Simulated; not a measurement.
# B2Ru (Pmmn): phonon-mediated transition temperature, part 2 of 2

What Tc do the phonons of B2Ru (Pmmn) give, and how does it depend on μ*? The cell shown first is a relaxed one, from steps not shown here.

DFT PBEsol, scalar-relativistic, plane waves, PAW; PAW set soft_1.

So far, log mean phonon energy ħω_log (meV): step 2 (coupling and resistivity: q 3×2×2, k 9×6×8, scattering …) 30.4.

### 3. Resistivity: q 4×3×3, k 12×9×9, scattering 20×12×12

The next rung changes the q mesh, which sets the reach of the force constants and couplings; the k mesh of the density and its response; the scattering mesh, which samples the Fermi surface.

Input file input.yaml:

```yaml
crystal:
  lattice:
    - [2.8505843836, 0.0, 0.0]
    - [0.0, 4.624694523, 0.0]
    - [0.0, 0.0, 4.0242994684]
  atoms:
    - { symbol: B, position: [0.0, 0.8040083405, 0.3624652217] }
    - { symbol: B, position: [0.0, 0.1959916595, 0.3624652217] }
    - { symbol: B, position: [0.5, 0.3040083405, 0.6375347783] }
    - { symbol: B, position: [0.5, 0.6959916595, 0.6375347783] }
    - { symbol: Ru, position: [0.0, 0.0, 0.8484987943] }
    - { symbol: Ru, position: [0.5, 0.5, 0.1515012057] }
kpoints:
  mp_grid: { grid: [12, 9, 9] }
hamiltonian:
  xc: pbesol
  pseudopotentials: { kind: paw, paw: { folder: soft_1 }, xc_functional: pbe }
scf:
  occupations: { method: methfessel_paxton, width: 0.2 }
output:
  eigenvalues: true
phonons:
  method: dfpt
  qmesh: [4, 3, 3]
  temperatures: { t_max: 1000, t_step: 50 }
  qpath:
    path:
      - [[0.0, 0.0, 0.0], [0.5, 0.0, 0.0], [0.5, 0.5, 0.0], [0.0, 0.5, 0.0], [0.0, 0.0, 0.0], [0.0, 0.0, 0.5], [0.5, 0.0, 0.5], [0.5, 0.5, 0.5], [0.0, 0.5, 0.5], [0.0, 0.0, 0.5]]
      - [[0.5, 0.0, 0.0], [0.5, 0.0, 0.5]]
    npoints: 6
  electrical_resistivity:
    mesh: [20, 12, 12]
    temperatures: [20.0, 50.0, 80.0, 100.0, 150.0, 200.0, 273.0, 300.0, 400.0, 500.0, 600.0, 800.0]
  superconductivity: { mesh: [20, 12, 12] }
```

Launch:

```console
$ dft run input.yaml --threads 16 --pin off --max-ram 92160MiB --backend cuda --events-out ev --progress --plain --runs-dir out --max-vram 78GiB
```

Numbers of over 12 decimals in the logs are rounded to 6 here.

Output:

```text
[...]
Crystal: 6 atoms, lattice volume = 53.053 Å³
Basis set: ecut = 420 eV, 1043 PW (Γ), exchange–correlation on 40×64×54 points (8 copies of the dense FFT grid, shifted against one another)
Bands: 28, of which v1, the nominal top of the filled ones, is band 22 counted from 1 (21 counted from 0)
Symmetry: 8 space group operations
k-points: 175 of 972
[...]
SCF iter   1: F=—  HF=-12252.544511 eV  |F-HF|=—  |Δ(HF+E_count)|=         —  Δρ=2.01e-1  dr2=3.53e1  ethr=3.10e-3  ⟨swp⟩=5.1  Hψ=19576  notcnv=0
[...]
SCF iter   2: F=—  HF=-12247.280483 eV  |F-HF|=—  |Δ(HF+E_count)|=    5.26e0  S|Δr|=    0.00e0  Δρ=9.61e-2  dr2=8.60e0  ethr=3.10e-3  ⟨swp⟩=2.7  Hψ=11173  notcnv=0
[...]
SCF iter  11: F=-12245.686828 eV  HF=-12245.686828 eV  |F-HF|=0.00e0  |Δ(HF+E_count)|=    0.00e0  S|Δr|=    0.00e0  Δρ=5.79e-8  dr2=1.49e-12  ethr=1.00e-12  ⟨swp⟩=5.1  Hψ=20320  notcnv=0
the search or the solves at the SCF's close seem to have found levels that the self-consistency loop had missed (the run counts 1). By its estimate they hold under 1e-12 electrons; where the run keeps them, the occupations were computed again with them
SCF 1 converged in 11 iterations: F = -12245.686828 eV  dr2 = 1.49e-12
[...]
SCF iter   1: F=—  HF=-12245.686714 eV  |F-HF|=—  |Δ(HF+E_count)|=         —  Δρ=6.86e-7  dr2=2.41e-10  ethr=9.94e-8  ⟨swp⟩=3.6  Hψ=33234  notcnv=0
[...]
SCF 2 converged in 4 iterations: F = -12245.686828 eV  dr2 = 3.91e-12
[...]
SCF 3 converged in 11 iterations: F = -12245.686828 eV  dr2 = 1.44e-12
[...]
SCF converged after 11 iterations
[...]
vibrations of 36 cells: unjudged by the run; compare a larger repeat
[...]
--- Superconductivity: potentials and phonons of a 4×3×3 supercell ---
           mesh         λ    ħω_log (meV)  μ* declared at (meV)
       20×12×12    0.3943          30.345               44.366
         10×6×6    0.4067          30.396               44.383
          5×3×3    0.3518          30.535               44.896
  λ by the species' shares of the modes' patterns: B 0.1109, Ru 0.2834
[...]
0.08      2.143         2.183         1.878         1.923         2.948         2.909          2.924
      0.10      1.362         1.385         1.163         1.201         2.060         2.043          2.045
      0.12      0.789         0.801         0.665         0.699         1.387         1.390          1.382
      0.13      0.575         0.583         0.486         0.517         1.122         1.132          1.121
      0.14      0.404         0.410         0.345         0.373         0.898         0.914          0.900
      0.16      0.174         0.177         0.157         0.179         0.556         0.580          0.564
      0.20      0.014         0.014    none_found    none_found         0.187         0.210          0.197
  none_found: no transition down to 0.1 K
[...]
vibrations of 36 cells: unjudged by the run; compare a larger repeat
[...]
```

Elapsed: 3.5 min, on 1 × NVIDIA GB200 with 16 threads of Arm Neoverse V2, shared host; peak memory 5.6 GiB.

Numbers from this step:

```
zero-point energy                                 : 0.5347 eV/cell
highest frequency, solved or plainly interpolated : 839.9 cm⁻¹
Debye temperature (second moment)                 : 975 K
resistivity at 300 K                              : 30.25 μΩ cm, mean of the axes
coupling constant λ                               : 0.3943
density of states at the Fermi level              : 0.5996 states/eV a spin and cell
log mean phonon energy ħω_log                     : 30.35 meV
transport coupling constant λ_tr                  : 0.347, 0.4533, 0.4369 (xx, yy, zz)
Drude plasma energy                               : 3.218, 3.987, 3.467 eV (xx, yy, zz)
resistivity times mean free path                  : 24.59, 14.8, 20.19 × 10⁻¹⁶ Ω m² (xx, yy, zz)
second-moment phonon energy ħω₂                   : 44.37 meV
```

An empty cell: under 1 mK by a formula, or no transition down to the floor of the Eliashberg search. Transition temperatures:

```csv
μ*,McMillan Tc (K),Allen–Dynes Tc (K),isotropic Fermi-surface Tc (K),isotropic full bandwidth Tc (K),anisotropic Fermi-surface Tc (K),anisotropic full bandwidth Tc (K),anisotropic narrow window Tc (K)
0.08,2.14,2.18,1.88,1.92,2.95,2.91,2.92
0.1,1.36,1.38,1.16,1.2,2.06,2.04,2.05
0.12,0.789,0.801,0.665,0.699,1.39,1.39,1.38
0.13,0.575,0.583,0.486,0.517,1.12,1.13,1.12
0.14,0.404,0.41,0.345,0.373,0.898,0.914,0.9
0.16,0.174,0.177,0.157,0.179,0.556,0.58,0.564
0.2,0.0137,0.0139,-,-,0.187,0.21,0.197
```

The Eliashberg function α²F has structure finer than the step of the table below, so its rows give means over 2.5 meV, whole bins alone (the curve runs from 0.407 to 104 meV). Peaks (meV: height): α²F 24.03: 0.226, 25.66: 0.249, 27.29: 0.242, 32.99: 0.214, 66.38: 0.0954, 77.78: 0.0642, 84.30: 0.385; α²F tr 24.03: 0.282, 25.66: 0.287, 27.29: 0.256, 32.99: 0.225, 57.42: 0.0633, 66.38: 0.0813, 84.30: 0.329.

The Eliashberg function α²F by phonon energy; means over each step:

```csv
phonon energy (meV),α²F,α²F tr
2.5,9.8e-5,2.1e-5
5.0,9.3e-4,4.3e-4
7.5,0.00283,0.00219
10.0,0.00999,0.0109
12.5,0.0257,0.0313
15.0,0.0441,0.0528
17.5,0.114,0.127
20.0,0.191,0.223
22.5,0.213,0.261
25.0,0.210,0.245
27.5,0.206,0.210
30.0,0.156,0.144
32.5,0.150,0.150
35.0,0.0481,0.0521
37.5,0,0
40.0,0,0
42.5,0,0
45.0,0,0
47.5,0,0
50.0,4.9e-4,7.0e-4
52.5,0.0219,0.0246
55.0,0.0506,0.0382
57.5,0.0657,0.0544
60.0,0.0448,0.0330
62.5,0.0369,0.0218
65.0,0.0581,0.0430
67.5,0.0712,0.0589
70.0,0.0187,0.0178
72.5,0.0425,0.0417
75.0,0.0503,0.0526
77.5,0.0560,0.0472
80.0,0.0265,0.0257
82.5,0.213,0.193
85.0,0.346,0.287
87.5,0.205,0.163
90.0,0.0987,0.0865
92.5,0.0629,0.0575
95.0,0.0270,0.0226
97.5,0.0151,0.0144
100.0,0.0111,0.0131
102.5,0.00747,0.00827
```

The Eliashberg function α²F has structure finer than the step of the table below, so its rows give means over 2.5 meV, whole bins alone (the curve runs from 0.407 to 104 meV). Peaks (meV: height): α²F 24.03: 0.226, 25.66: 0.249, 27.29: 0.242, 32.99: 0.214, 66.38: 0.0954, 77.78: 0.0642, 84.30: 0.385; B 66.38: 0.0919, 77.78: 0.0636, 84.30: 0.378; Ru 24.03: 0.218, 25.66: 0.243, 27.29: 0.236, 32.99: 0.208.

Eliashberg function α²F against phonon energy; means over each step:

```csv
phonon energy (meV),α²F,B,Ru
2.5,9.8e-5,2.0e-5,9.5e-5
5.0,9.3e-4,1.6e-4,7.7e-4
7.5,0.00283,4.4e-4,0.00235
10.0,0.00999,0.00128,0.00872
12.5,0.0257,0.00276,0.0230
15.0,0.0441,0.00435,0.0398
17.5,0.114,0.00843,0.106
20.0,0.191,0.0116,0.180
22.5,0.213,0.00918,0.204
25.0,0.210,0.00621,0.203
27.5,0.206,0.00554,0.201
30.0,0.156,0.00504,0.151
32.5,0.150,0.00477,0.145
35.0,0.0481,0.00111,0.0469
37.5,0,0,0
40.0,0,0,0
42.5,0,0,0
45.0,0,0,0
47.5,0,0,0
50.0,4.9e-4,4.6e-4,2.8e-5
52.5,0.0219,0.0204,0.00144
55.0,0.0506,0.0462,0.00435
57.5,0.0657,0.0618,0.00385
60.0,0.0448,0.0422,0.00266
62.5,0.0369,0.0350,0.00189
65.0,0.0581,0.0559,0.00214
67.5,0.0712,0.0682,0.00302
70.0,0.0187,0.0178,9.1e-4
72.5,0.0425,0.0405,0.00202
75.0,0.0503,0.0491,0.00110
77.5,0.0560,0.0554,5.7e-4
80.0,0.0265,0.0260,5.0e-4
82.5,0.213,0.209,0.00454
85.0,0.346,0.340,0.00543
87.5,0.205,0.204,0.00151
90.0,0.0987,0.0979,8.0e-4
92.5,0.0629,0.0624,5.6e-4
95.0,0.0270,0.0266,3.7e-4
97.5,0.0151,0.0148,2.6e-4
100.0,0.0111,0.0109,2.0e-4
102.5,0.00747,0.00733,1.4e-4
```

Anisotropic full-bandwidth solution, weighted at the Fermi level. Gaps:

```csv
mu*,T (K),mean gap (meV),5 % (meV),95 % (meV),mean Z
0.1,0.511,0.261,0.115,0.423,1.4
0.1,1.02,0.244,0.107,0.397,1.4
0.1,1.53,0.192,0.0835,0.314,1.4
0.1,1.84,0.128,0.0553,0.21,1.4
0.13,0.283,0.138,0.0492,0.237,1.4
0.13,0.566,0.128,0.0456,0.221,1.4
0.13,0.849,0.101,0.0353,0.174,1.4
0.13,1.02,0.067,0.0233,0.116,1.4
0.16,0.145,0.0663,0.017,0.122,1.4
0.16,0.29,0.0614,0.0156,0.113,1.4
0.16,0.435,0.0479,0.0119,0.0889,1.4
0.16,0.522,0.0319,0.00784,0.0592,1.4
```

Table of dTc/da2F by phonon energy:

```csv
phonon energy (meV),dTc/da2F (K/meV)
2.5,-
5.0,2.73
7.5,2.10
10.0,1.72
12.5,1.46
15.0,1.27
17.5,1.12
20.0,0.998
22.5,0.903
25.0,0.823
27.5,0.755
30.0,0.696
32.5,0.646
35.0,0.602
37.5,0.563
40.0,0.527
42.5,0.496
45.0,0.468
47.5,0.443
50.0,0.420
52.5,0.398
55.0,0.380
57.5,0.362
60.0,0.345
62.5,0.331
65.0,0.317
67.5,0.304
70.0,0.291
72.5,0.280
75.0,0.270
77.5,0.260
80.0,0.251
82.5,0.242
85.0,0.233
87.5,0.225
90.0,0.218
92.5,0.211
95.0,0.205
97.5,0.199
100.0,0.192
102.5,0.187
```

The share of the Fermi-level states by lambda of a state:

```csv
lambda of a state,share of the Fermi-level states
0.185,0.0136
0.206,0.0128
0.228,0.0371
0.249,0.0051
0.270,0.0502
0.292,0.0466
0.313,0.0558
0.335,0.0673
0.356,0.0929
0.378,0.133
0.399,0.133
0.421,0.067
0.442,0.0542
0.464,0.0349
0.485,0.044
0.506,0.037
0.528,0.0191
0.549,0.0206
0.571,0.0114
0.592,0.0278
0.614,0.005
0.635,0.0236
0.657,0.0064
0.678,0.0015
```

### 4. What came out

```
meshes                                 : q 4×3×3, k 12×9×9, scattering 20×12×12
coupling constant λ                    : 0.394
log mean phonon energy ħω_log          : 30.4 meV
Allen–Dynes Tc at μ* = 0.1             : 1.38 K
Allen–Dynes Tc at μ* = 0.13            : 0.583 K
anisotropic Eliashberg Tc at μ* = 0.1  : 2.04 K
anisotropic Eliashberg Tc at μ* = 0.13 : 1.13 K
```

In words: In the last run (PBEsol, q 4×3×3, k 12×9×9, scattering 20×12×12), with λ = 0.39 and ħω_log = 30.4 meV, Tc at μ* = 0.13 is 0.57 K by McMillan's formula, 0.58 K by Allen and Dynes's and 1.1 K by the anisotropic Eliashberg equations. Allen and Dynes's formula meets the measured 1.5 K at μ* near 0.10. Raising μ* from 0.10 to 0.16 lowers the Allen–Dynes value from 1.4 to 0.18 K. The mean gap at a quarter of Tc gives 2Δ/k_B Tc = 2.83, against 3.53 in weak-coupling theory. The gap spreads from 0.049 to 0.24 meV over nine tenths of the Fermi surface. By the run's own test λ is not converged in the fine mesh: it moves by 3 % between the two finest, and by up to 9 % in the other runs. The run's transport test calls it not converged in the mesh; ρ(300 K) moves by 33 % in the component that moves most. λ of these runs moves by 3 to 9 % between their two finest meshes, and Tc by more, so small gaps between the runs or to the measured value rank nothing. Over the runs, λ takes the values 0.389 and 0.394, in the order shown. μ* is a typed number, phonons are harmonic, and spin fluctuations are left out; at μ* = 0.13 McMillan's formula turns 1 % in λ into about 8.0 % in Tc.

Comparison with the measured values:

```
                                                   quantity  measured  Allen–Dynes, PBEsol, q 3×2×2, fine 16×8×12  Eliashberg, PBEsol, q 3×2×2, fine 16×8×12  Allen–Dynes, PBEsol, q 4×3×3, fine 20×12×12  Eliashberg, PBEsol, q 4×3×3, fine 20×12×12
superconducting transition temperature (μ* = 0.13) (kelvin)       1.5                              0.52 (-65.1 %)                             1.01 (-32.7 %)                               0.58 (-61.1 %)                              1.13 (-24.7 %)
```

Measured values from arxiv:1709.06954 (2017).

How well it matches: For the superconducting transition temperature, of the levels listed nearest comes Eliashberg, PBEsol, q 4×3×3, fine 20×12×12 (-24.7 %, a clear miss) and farthest Allen–Dynes, PBEsol, q 3×2×2, fine 16×8×12 (-65.1 %, a clear miss). Limits of convergence are named above.

[Logs are printed without paths, hosts, clocks, repeated set-up lines and the standing remarks that a program may print on its own settings, such as how far it seeks lower states.]

[Hosts, paths, dates, database ids (printed as entryN), source tags and the programs' standing remarks are cut or masked in the printed files.]
